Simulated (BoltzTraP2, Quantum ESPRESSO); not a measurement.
**Strain and the band edges of HfS2**

Aim: how do the band edges of HfS2 move and split under small strains?

Main program and level: Quantum ESPRESSO 7.5; DFT PBE, scalar-relativistic, plane waves, PseudoDojo norm-conserving pseudopotentials.

The experiments to compare with:

“Stress-Tuned Optical Transitions in Layered 1T-MX2 (M=Hf, Zr, Sn; X=S, Se) Crystals” (2022, pmc:9565717) quotes from earlier work for HfS2, 1T layered (bulk crystal): band gap (fundamental indirect gap, first of three quoted experimental values) 1.96 eV [Literature value, temperature not stated; other quoted experiments give 1.80 and 1.87 eV.].

**1. Starting point**

Symmetry: P-3m1, No. 164, trigonal system. The conventional cell has a = 3.640 Å, b = 3.640 Å, c = 6.056 Å, α = 90.00°, β = 90.00°, γ = 120.00°. Nearest to Hf lie 6 S at 2.54 Å. S has 3 Hf at 2.54 Å nearest. Farther neighbours and most contacts between anions are not listed.

**2. Ground state**

The self-consistent density of the unstrained cell, on which its band runs build.

Contents of scf.in:

```
&CONTROL
  calculation = 'scf'
  prefix      = 'x'
  outdir      = './tmp'
  pseudo_dir  = './pseudo'
  tprnfor     = .true.
  tstress     = .true.
/
&SYSTEM
  ibrav       = 0
  nat         = 3
  ntyp        = 2
  ecutwfc     = 58.0
  occupations = 'fixed'
  nbnd        = 14
/
&ELECTRONS
  conv_thr         = 1.0d-12
  mixing_beta      = 0.7
  electron_maxstep = 100
/
ATOMIC_SPECIES
 Hf    178.4900  Hf.upf
 S      32.0600  S.upf
CELL_PARAMETERS angstrom
     3.639664000    0.000000000    0.000000000
    -1.819832000    3.152042000    0.000000000
     0.000000000    0.000000000    6.055562000
ATOMIC_POSITIONS crystal
 Hf     0.000000000   0.000000000   0.000000000
 S      0.666667000   0.333333000   0.763952000
 S      0.333333000   0.666667000   0.236048000
K_POINTS automatic
 9 9 6 0 0 0
```

Started as:

```bash
$ OMP_NUM_THREADS=1 mpirun -n 8 pw.x -nk 8 -in scf.in > scf.out
```

The log of the run:

```text
Program PWSCF v.7.5

     This program is part of the open-source Quantum ESPRESSO suite
     for quantum simulation of materials; please cite
         "P. Giannozzi et al., J. Phys.:Condens. Matter 21 395502 (2009);
         "P. Giannozzi et al., J. Phys.:Condens. Matter 29 465901 (2017);
         "P. Giannozzi et al., J. Chem. Phys. 152 154105 (2020);
     in publications or presentations arising from this work. More details at

     Message from routine setup:
[...]
Total force =     0.010870     Total SCF correction =     0.000002

     Computing stress (Cartesian axis) and pressure

          total   stress  (Ry/bohr**3)                   (kbar)     P=       17.15
[...]
0.00000000   0.00009710   0.00000000            0.00       14.28        0.00
   0.00000000   0.00000000   0.00015556            0.00        0.00       22.88

     Writing all to output data dir ./tmp/x.save/ :
     XML data file, charge density, pseudopotentials, collected wavefunctions

   JOB DONE.
[key lines of the parts left out:]
!    total energy              =    -157.18838902 Ry
convergence has been achieved in  14 iterations
```

The job ended after 23 s (8 MPI ranks of Arm Neoverse N1, shared host; peak memory 0.08 GiB).

This step gave:

```
free energy                  : -2138.6570 eV
energy per atom              : -712.8857 eV
volume per atom              : 23.16 Å³
pressure                     : 1.715 GPa
gap on the ground-state mesh : 1.232 eV
```

At this level the gap is 1.23 eV on the k-mesh of the self-consistent run, which can miss the band edges.

**3. Curvature at the band edges**

Central differences along 13 directions give the curvature at each extremum. Two step lengths are used, which the caption names.

Contents of bands.in:

```
&CONTROL
  verbosity = 'high'
  calculation = 'bands'
  prefix      = 'x'
  outdir      = './tmp'
  pseudo_dir  = './pseudo'
/
&SYSTEM
  nbnd = 21
  ibrav       = 0
  nat         = 3
  ntyp        = 2
  ecutwfc     = 58.0
  occupations = 'fixed'
/
&ELECTRONS
  diago_full_acc = .true.
  diago_thr_init = 1.0d-9
  conv_thr         = 1.0d-12
  mixing_beta      = 0.7
  electron_maxstep = 100
/
ATOMIC_SPECIES
 Hf    178.4900  Hf.upf
 S      32.0600  S.upf
CELL_PARAMETERS angstrom
     3.639664000    0.000000000    0.000000000
    -1.819832000    3.152042000    0.000000000
     0.000000000    0.000000000    6.055562000
ATOMIC_POSITIONS crystal
 Hf     0.000000000   0.000000000   0.000000000
 S      0.666667000   0.333333000   0.763952000
 S      0.333333000   0.666667000   0.236048000
K_POINTS crystal
 159
   0.000000000 -0.500000000 -0.500000000 1
   0.023170821 -0.511585410 -0.500000000 1
   0.000000000 -0.479933477 -0.500000000 1
   0.000000000 -0.500000000 -0.461449095 1
   0.016384244 -0.494002948 -0.500000000 1
   0.016384244 -0.522381296 -0.500000000 1
   0.016384244 -0.508192122 -0.472740394 1
   0.016384244 -0.508192122 -0.527259606 1
      [... 151 more points cut here ...]
```

Started as:

```bash
$ OMP_NUM_THREADS=1 mpirun -n 8 pw.x -nk 8 -in bands.in > bands.out
```

The log of the run:

```text
[banner, memory and clock lines left out]
Program PWSCF v.7.5

     Atomic positions and unit cell read from directory:
     ./tmp/x.save/

     Message from routine setup:
     using ibrav=0 with symmetry is DISCOURAGED, use correct ibrav instead

     G-vector sticks info

     bravais-lattice index     =            0
     lattice parameter (alat)  =       6.8780  a.u.
     unit-cell volume          =     468.8181 (a.u.)^3
     number of atoms/cell      =            3
     number of atomic types    =            2
     number of electrons       =        24.00
[...]
12.7668  13.2123  14.3416  14.9210  17.3212

          k = 0.0000-0.5542-0.3005 (  3496 PWs)   bands (ev):

[...]
12.7649  13.2114  14.2532  14.9769  17.3483

          k = 0.0000-0.5774-0.2774 (  3498 PWs)   bands (ev):

[...]
12.7748  13.2206  14.3235  14.9252  17.3125

     [... levels at further points cut ...]
          k = 0.0268 0.1096-0.0217 (  3498 PWs)   bands (ev):

   -55.2756 -23.9182 -23.8304 -23.8168  -6.1593  -4.6394   2.3250   3.8298
     4.0308   6.0093   6.3908   6.6942   8.8294   9.0566   9.6280  11.8839
    12.2632  12.7479  13.4679  16.1693  16.6614

     XML data file, pseudopotentials, collected wavefunctions
```

Run time: 37 s. Hardware: 8 MPI ranks; peak memory 0.08 GiB; 4.9 min of CPU time.

Numbers from this step:

```yaml
gap: 1.206 eV
least_direct_gap_at_the_extrema: 2.058 eV
```

Principal masses from central differences at 0.008 and 0.03 1/Å; none where several bands meet, where no mass tensor could be fitted or where the gap at the point is too small for a parabola; 0.04 and 0.08 1/Å away from Γ, where the plane-wave count jumps with k. Band extrema:

```
      band          point  k1      k2      k3  valleys in the zone  degeneracy  E - E_VBM (eV)  direct gap there (eV)  m1 (m_e)  m2 (m_e)  m3 (m_e)  DOS mass of one valley (m_e)  conductivity mass (m_e)  non-parabolicity (1/eV)
conduction              L   0     0.5    -0.5                    3           1           1.206                  2.108     0.261       1.3      3.18                          1.03                     0.61                        -
conduction              A   0       0    -0.5                    1           2           2.019                  2.146         -         -         -                             -                        -                        -
   valence  (0,0.12,0.01)   0  0.1181  0.0084                    6           1               0                  2.058         -         -         -                             -                        -                        -
```

The refined gap is 1.206 eV, 26 meV under the value on the ground-state mesh, which misses an extremum. Spin–orbit coupling is left out, and with these heavy atoms it can move the edges and change the masses.

**4. Ground state of the strained cell: uniform, +1 %**

Uniform scaling of the cell gives the volume potentials and the stiffness against it.

The cell differs from the one that the last finished run ended in (a 3.640 → 3.676 Å, b 3.640 → 3.676 Å, c 6.056 → 6.116 Å).

Contents of relax.in:

```
&CONTROL
  calculation   = 'relax'
  prefix        = 'x'
  outdir        = './tmp'
  pseudo_dir    = './pseudo'
  tprnfor       = .true.
  tstress       = .true.
  forc_conv_thr = 2.0d-05
  etot_conv_thr = 1.0d-07
  nstep         = 40
/
&SYSTEM
  ibrav       = 0
  nat         = 3
  ntyp        = 2
  ecutwfc     = 58.0
  occupations = 'fixed'
  nbnd        = 14
/
&ELECTRONS
  conv_thr         = 1.0d-10
  mixing_beta      = 0.7
  electron_maxstep = 100
/
&IONS
/
ATOMIC_SPECIES
 Hf    178.4900  Hf.upf
 S      32.0600  S.upf
CELL_PARAMETERS angstrom
     3.676060640    0.000000000    0.000000000
    -1.838030320    3.183562420    0.000000000
     0.000000000    0.000000000    6.116117620
ATOMIC_POSITIONS crystal
 Hf     0.000000000   0.000000000   0.000000000
 S      0.666667000   0.333333000   0.763952000
 S      0.333333000   0.666667000   0.236048000
K_POINTS automatic
 9 9 4 0 0 0
```

Started as:

```bash
$ OMP_NUM_THREADS=1 mpirun -n 8 pw.x -nk 8 -in relax.in > relax.out
```

The log of the run:

```text
[banner, memory and clock lines left out]
Program PWSCF v.7.5

     Message from routine setup:
     using ibrav=0 with symmetry is DISCOURAGED, use correct ibrav instead

     G-vector sticks info

     bravais-lattice index     =            0
     lattice parameter (alat)  =       6.9467  a.u.
     unit-cell volume          =     483.0237 (a.u.)^3
     number of atoms/cell      =            3
     number of atomic types    =            2
     number of electrons       =        24.00
[...]
bfgs converged in   6 scf cycles and   5 bfgs steps
     (criteria: energy <  1.0E-07 Ry, force <  2.0E-05 Ry/Bohr)

     End of BFGS Geometry Optimization

     Final energy             =    -157.1888426238 Ry

     File ./tmp/x.bfgs deleted, as requested
Begin final coordinates

ATOMIC_POSITIONS (crystal)
[...]
S                0.6666670000        0.3333330000        0.7661875914
S                0.3333330000        0.6666670000        0.2338124086
End final coordinates

     XML data file, charge density, pseudopotentials, collected wavefunctions
[key lines of the parts left out:]
!    total energy              =    -157.18884262 Ry
convergence has been achieved in   3 iterations
```

Run time: 64 s. Hardware: 8 MPI ranks; peak memory 0.17 GiB.

The steps of the relaxation:

```
step  energy less that of the first step (eV)  largest force (eV/Å)
   1                                   0.0000                0.1576
   2                                  -0.0009                0.1203
   3                                  -0.0016                0.0792
   4                                  -0.0021                0.0174
   5                                  -0.0022                0.0001
   6                                  -0.0022                0.0000
```

The atoms that moved most (Å):

```
atom     dx     dy      dz  length
  S2  0.000  0.000   0.014   0.014
  S3  0.000  0.000  -0.014   0.014
```

Final coordinates:

```
CELL_PARAMETERS angstrom
3.67606 0.00000 0.00000
-1.83803 3.18356 0.00000
0.00000 0.00000 6.11612
ATOMIC_POSITIONS crystal
Hf 0.00000 0.00000 0.00000
S 0.66667 0.33333 0.76619
S 0.33333 0.66667 0.23381
```

The relaxation ends 0.7 meV an atom lower, with a largest force of 3.5e-5 eV/Å.

**5. Strained cell: uniform, +1 %**

The levels at the band extrema in this cell.

Contents of bands.in:

```
&CONTROL
  verbosity = 'high'
  calculation   = 'bands'
  prefix        = 'x'
  outdir        = './tmp'
  pseudo_dir    = './pseudo'
/
&SYSTEM
  nbnd = 18
  ibrav       = 0
  nat         = 3
  ntyp        = 2
  ecutwfc     = 58.0
  occupations = 'fixed'
/
&ELECTRONS
  diago_full_acc = .true.
  diago_thr_init = 1.0d-9
  conv_thr         = 1.0d-10
  mixing_beta      = 0.7
  electron_maxstep = 100
/
ATOMIC_SPECIES
 Hf    178.4900  Hf.upf
 S      32.0600  S.upf
CELL_PARAMETERS angstrom
     3.676060640    0.000000000    0.000000000
    -1.838030320    3.183562420    0.000000000
     0.000000000    0.000000000    6.116117620
ATOMIC_POSITIONS crystal
 Hf     0.000000000   0.000000000   0.000000000
 S      0.666667000   0.333333000   0.766187591
 S      0.333333000   0.666667000   0.233812409
K_POINTS crystal
 6
   0.500000000  0.500000000  0.500000000 1
   0.000000000  0.500000000  0.500000000 1
   0.500000000  0.000000000  0.500000000 1
  -0.118123812  0.118123812 -0.008365366 1
   0.000000000 -0.118123812 -0.008365366 1
  -0.118123812  0.000000000  0.008365366 1
```

Started as:

```bash
$ OMP_NUM_THREADS=1 mpirun -n 8 pw.x -nk 8 -in bands.in > bands.out
```

The log of the run:

```text
[banner, memory and clock lines left out]
Program PWSCF v.7.5

     Atomic positions and unit cell read from directory:
     ./tmp/x.save/

     Message from routine setup:
     using ibrav=0 with symmetry is DISCOURAGED, use correct ibrav instead

     Message from routine divide_et_impera:
     suboptimal parallelization: some nodes have no k-points

     G-vector sticks info

     bravais-lattice index     =            0
     lattice parameter (alat)  =       6.9467  a.u.
     unit-cell volume          =     483.0237 (a.u.)^3
     number of atoms/cell      =            3
[...]
-55.7355 -24.4309 -24.3328 -24.3012  -5.3850  -4.8734   1.6002   3.1422
[...]
12.3134  12.7591

          k = 0.5000 0.2887 0.3005 (  3612 PWs)   bands (ev):

[...]
12.3134  12.7591

          k =-0.1181 0.0682-0.0050 (  3622 PWs)   bands (ev):

[...]
11.8312  12.3736

     [... levels at further points cut ...]
          k =-0.1181-0.0682 0.0050 (  3622 PWs)   bands (ev):

   -55.7401 -24.3613 -24.2854 -24.2680  -6.3653  -4.9613   2.1480   3.4614
     3.7198   5.3830   5.9378   6.3446   8.3949   8.8108   9.3254  11.4030
    11.8313  12.3736

     XML data file, pseudopotentials, collected wavefunctions
```

The job ended after 2.5 s (8 MPI ranks; peak memory 0.17 GiB).

From the highest filled level of the list; bands 1 to 12 are filled. Levels at the listed points:

```
     k1       k2       k3  band 10 (eV)  band 11 (eV)  band 12 (eV)  band 13 (eV)  band 14 (eV)  band 15 (eV)
    0.5      0.5      0.5        -2.176        -1.076       -0.8884         1.264         3.969         3.994
      0      0.5      0.5        -2.176        -1.076       -0.8883         1.264         3.969         3.994
    0.5        0      0.5        -2.176        -1.076       -0.8883         1.264         3.969         3.994
-0.1181   0.1181  -0.0084       -0.9615       -0.4068             0          2.05         2.466         2.981
      0  -0.1181  -0.0084       -0.9615       -0.4068             0          2.05         2.466         2.981
-0.1181        0   0.0084       -0.9615       -0.4068             0          2.05         2.466         2.981
```

**6. Ground state of the strained cell: uniform, -1 %**

The opposite sign, so that central differences cancel the even orders.

The cell differs from the one that the last finished run ended in (a 3.676 → 3.603 Å, b 3.676 → 3.603 Å, c 6.116 → 5.995 Å).

Changes to relax.in since step 4:

```diff
@@ -30,5 +30,5 @@
 CELL_PARAMETERS angstrom
-     3.676060640    0.000000000    0.000000000
-    -1.838030320    3.183562420    0.000000000
-     0.000000000    0.000000000    6.116117620
+     3.603267360    0.000000000    0.000000000
+    -1.801633680    3.120521580    0.000000000
+     0.000000000    0.000000000    5.995006380
 ATOMIC_POSITIONS crystal
```

Started as:

```bash
$ OMP_NUM_THREADS=1 mpirun -n 8 pw.x -nk 8 -in relax.in > relax.out
```

The log of the run:

```text
[banner, memory and clock lines left out]
Program PWSCF v.7.5

     Message from routine setup:
     using ibrav=0 with symmetry is DISCOURAGED, use correct ibrav instead

     G-vector sticks info

     bravais-lattice index     =            0
     lattice parameter (alat)  =       6.8092  a.u.
     unit-cell volume          =     454.8937 (a.u.)^3
     number of atoms/cell      =            3
     number of atomic types    =            2
     number of electrons       =        24.00
[...]
bfgs converged in   6 scf cycles and   5 bfgs steps
     (criteria: energy <  1.0E-07 Ry, force <  2.0E-05 Ry/Bohr)

     End of BFGS Geometry Optimization

     Final energy             =    -157.1872567073 Ry

     File ./tmp/x.bfgs deleted, as requested
Begin final coordinates

ATOMIC_POSITIONS (crystal)
[...]
S                0.6666670000        0.3333330000        0.7563362254
S                0.3333330000        0.6666670000        0.2436637746
End final coordinates

     XML data file, charge density, pseudopotentials, collected wavefunctions
[key lines of the parts left out:]
!    total energy              =    -157.18725671 Ry
convergence has been achieved in   1 iterations
```

Wall time 63 s (8 MPI ranks); peak memory 0.17 GiB; 8.4 min of CPU time.

The steps of the relaxation:

```
step  energy less that of the first step (eV)  largest force (eV/Å)
   1                                   0.0000                0.5856
   2                                  -0.0122                0.4289
   3                                  -0.0213                0.2583
   4                                  -0.0266                0.0058
   5                                  -0.0266                0.0001
   6                                  -0.0266                0.0001
```

The atoms that moved most (Å):

```
atom     dx     dy      dz  length
  S3  0.000  0.000   0.046   0.046
  S2  0.000  0.000  -0.046   0.046
```

Final coordinates:

```xyz
3
Lattice="3.6033 0.0000 0.0000 -1.8016 3.1205 0.0000 0.0000 0.0000 5.9950" Properties=species:S:1:pos:R:3 pbc="T T T"
Hf    0.0000    0.0000    0.0000
S     1.8016    1.0402    4.5342
S     0.0000    2.0803    1.4608
```

The relaxation ends 8.9 meV an atom lower, with a largest force of 5.4e-5 eV/Å.

**7. Strained cell: uniform, -1 %**

Changes to bands.in since step 5:

```diff
@@ -26,9 +26,9 @@
 CELL_PARAMETERS angstrom
-     3.676060640    0.000000000    0.000000000
-    -1.838030320    3.183562420    0.000000000
-     0.000000000    0.000000000    6.116117620
+     3.603267360    0.000000000    0.000000000
+    -1.801633680    3.120521580    0.000000000
+     0.000000000    0.000000000    5.995006380
 ATOMIC_POSITIONS crystal
  Hf     0.000000000   0.000000000   0.000000000
- S      0.666667000   0.333333000   0.766187591
- S      0.333333000   0.666667000   0.233812409
+ S      0.666667000   0.333333000   0.756336225
+ S      0.333333000   0.666667000   0.243663775
 K_POINTS crystal
```

Started as:

```bash
$ OMP_NUM_THREADS=1 mpirun -n 8 pw.x -nk 8 -in bands.in > bands.out
```

The log of the run:

```text
[banner, memory and clock lines left out]
Program PWSCF v.7.5

     Atomic positions and unit cell read from directory:
     ./tmp/x.save/

     Message from routine setup:
     using ibrav=0 with symmetry is DISCOURAGED, use correct ibrav instead

     Message from routine divide_et_impera:
     suboptimal parallelization: some nodes have no k-points

     G-vector sticks info

     bravais-lattice index     =            0
     lattice parameter (alat)  =       6.8092  a.u.
     unit-cell volume          =     454.8937 (a.u.)^3
     number of atoms/cell      =            3
[...]
-54.8359 -23.5875 -23.4484 -23.4271  -4.7258  -4.1222   2.2007   3.7174
[...]
13.0956  13.5324

          k = 0.5000 0.2887 0.3005 (  3388 PWs)   bands (ev):

[...]
13.0956  13.5324

          k =-0.1181 0.0682-0.0050 (  3387 PWs)   bands (ev):

[...]
12.5707  13.4005

     [... levels at further points cut ...]
          k =-0.1181-0.0682 0.0050 (  3387 PWs)   bands (ev):

   -54.8422 -23.4847 -23.4077 -23.3860  -5.7651  -4.2836   2.6133   4.2657
     4.5577   6.1793   6.7713   7.1232   9.1750   9.6537   9.9881  12.2079
    12.5707  13.4005

     XML data file, pseudopotentials, collected wavefunctions
```

Run time: 2.5 s. Hardware: 8 MPI ranks; peak memory 0.17 GiB.

From the highest filled level of the list; bands 1 to 12 are filled. Levels at the listed points:

```
     k1       k2       k3  band 10 (eV)  band 11 (eV)  band 12 (eV)  band 13 (eV)  band 14 (eV)  band 15 (eV)
    0.5      0.5      0.5        -2.364       -0.9747       -0.9037         1.071         4.205          4.34
      0      0.5      0.5        -2.364       -0.9747       -0.9037         1.071         4.205          4.34
    0.5        0      0.5        -2.364       -0.9747       -0.9037         1.071         4.205          4.34
-0.1181   0.1181  -0.0084        -0.944       -0.3519             0         2.052          2.53         2.865
      0  -0.1181  -0.0084        -0.944       -0.3519             0         2.052          2.53         2.865
-0.1181        0   0.0084        -0.944       -0.3519             0         2.052          2.53         2.865
```

(Part 1 of 3 ends here.)

[Launcher and loader lines and one remark on files are left out of these logs.]

[Logs are printed without paths, hosts, clocks, repeated set-up lines and the standing remarks that a program may print on its own settings, such as how far it seeks lower states.]

[Hosts, paths, dates, database ids (printed as entryN), source tags and the programs' standing remarks are cut or masked in the printed files.]
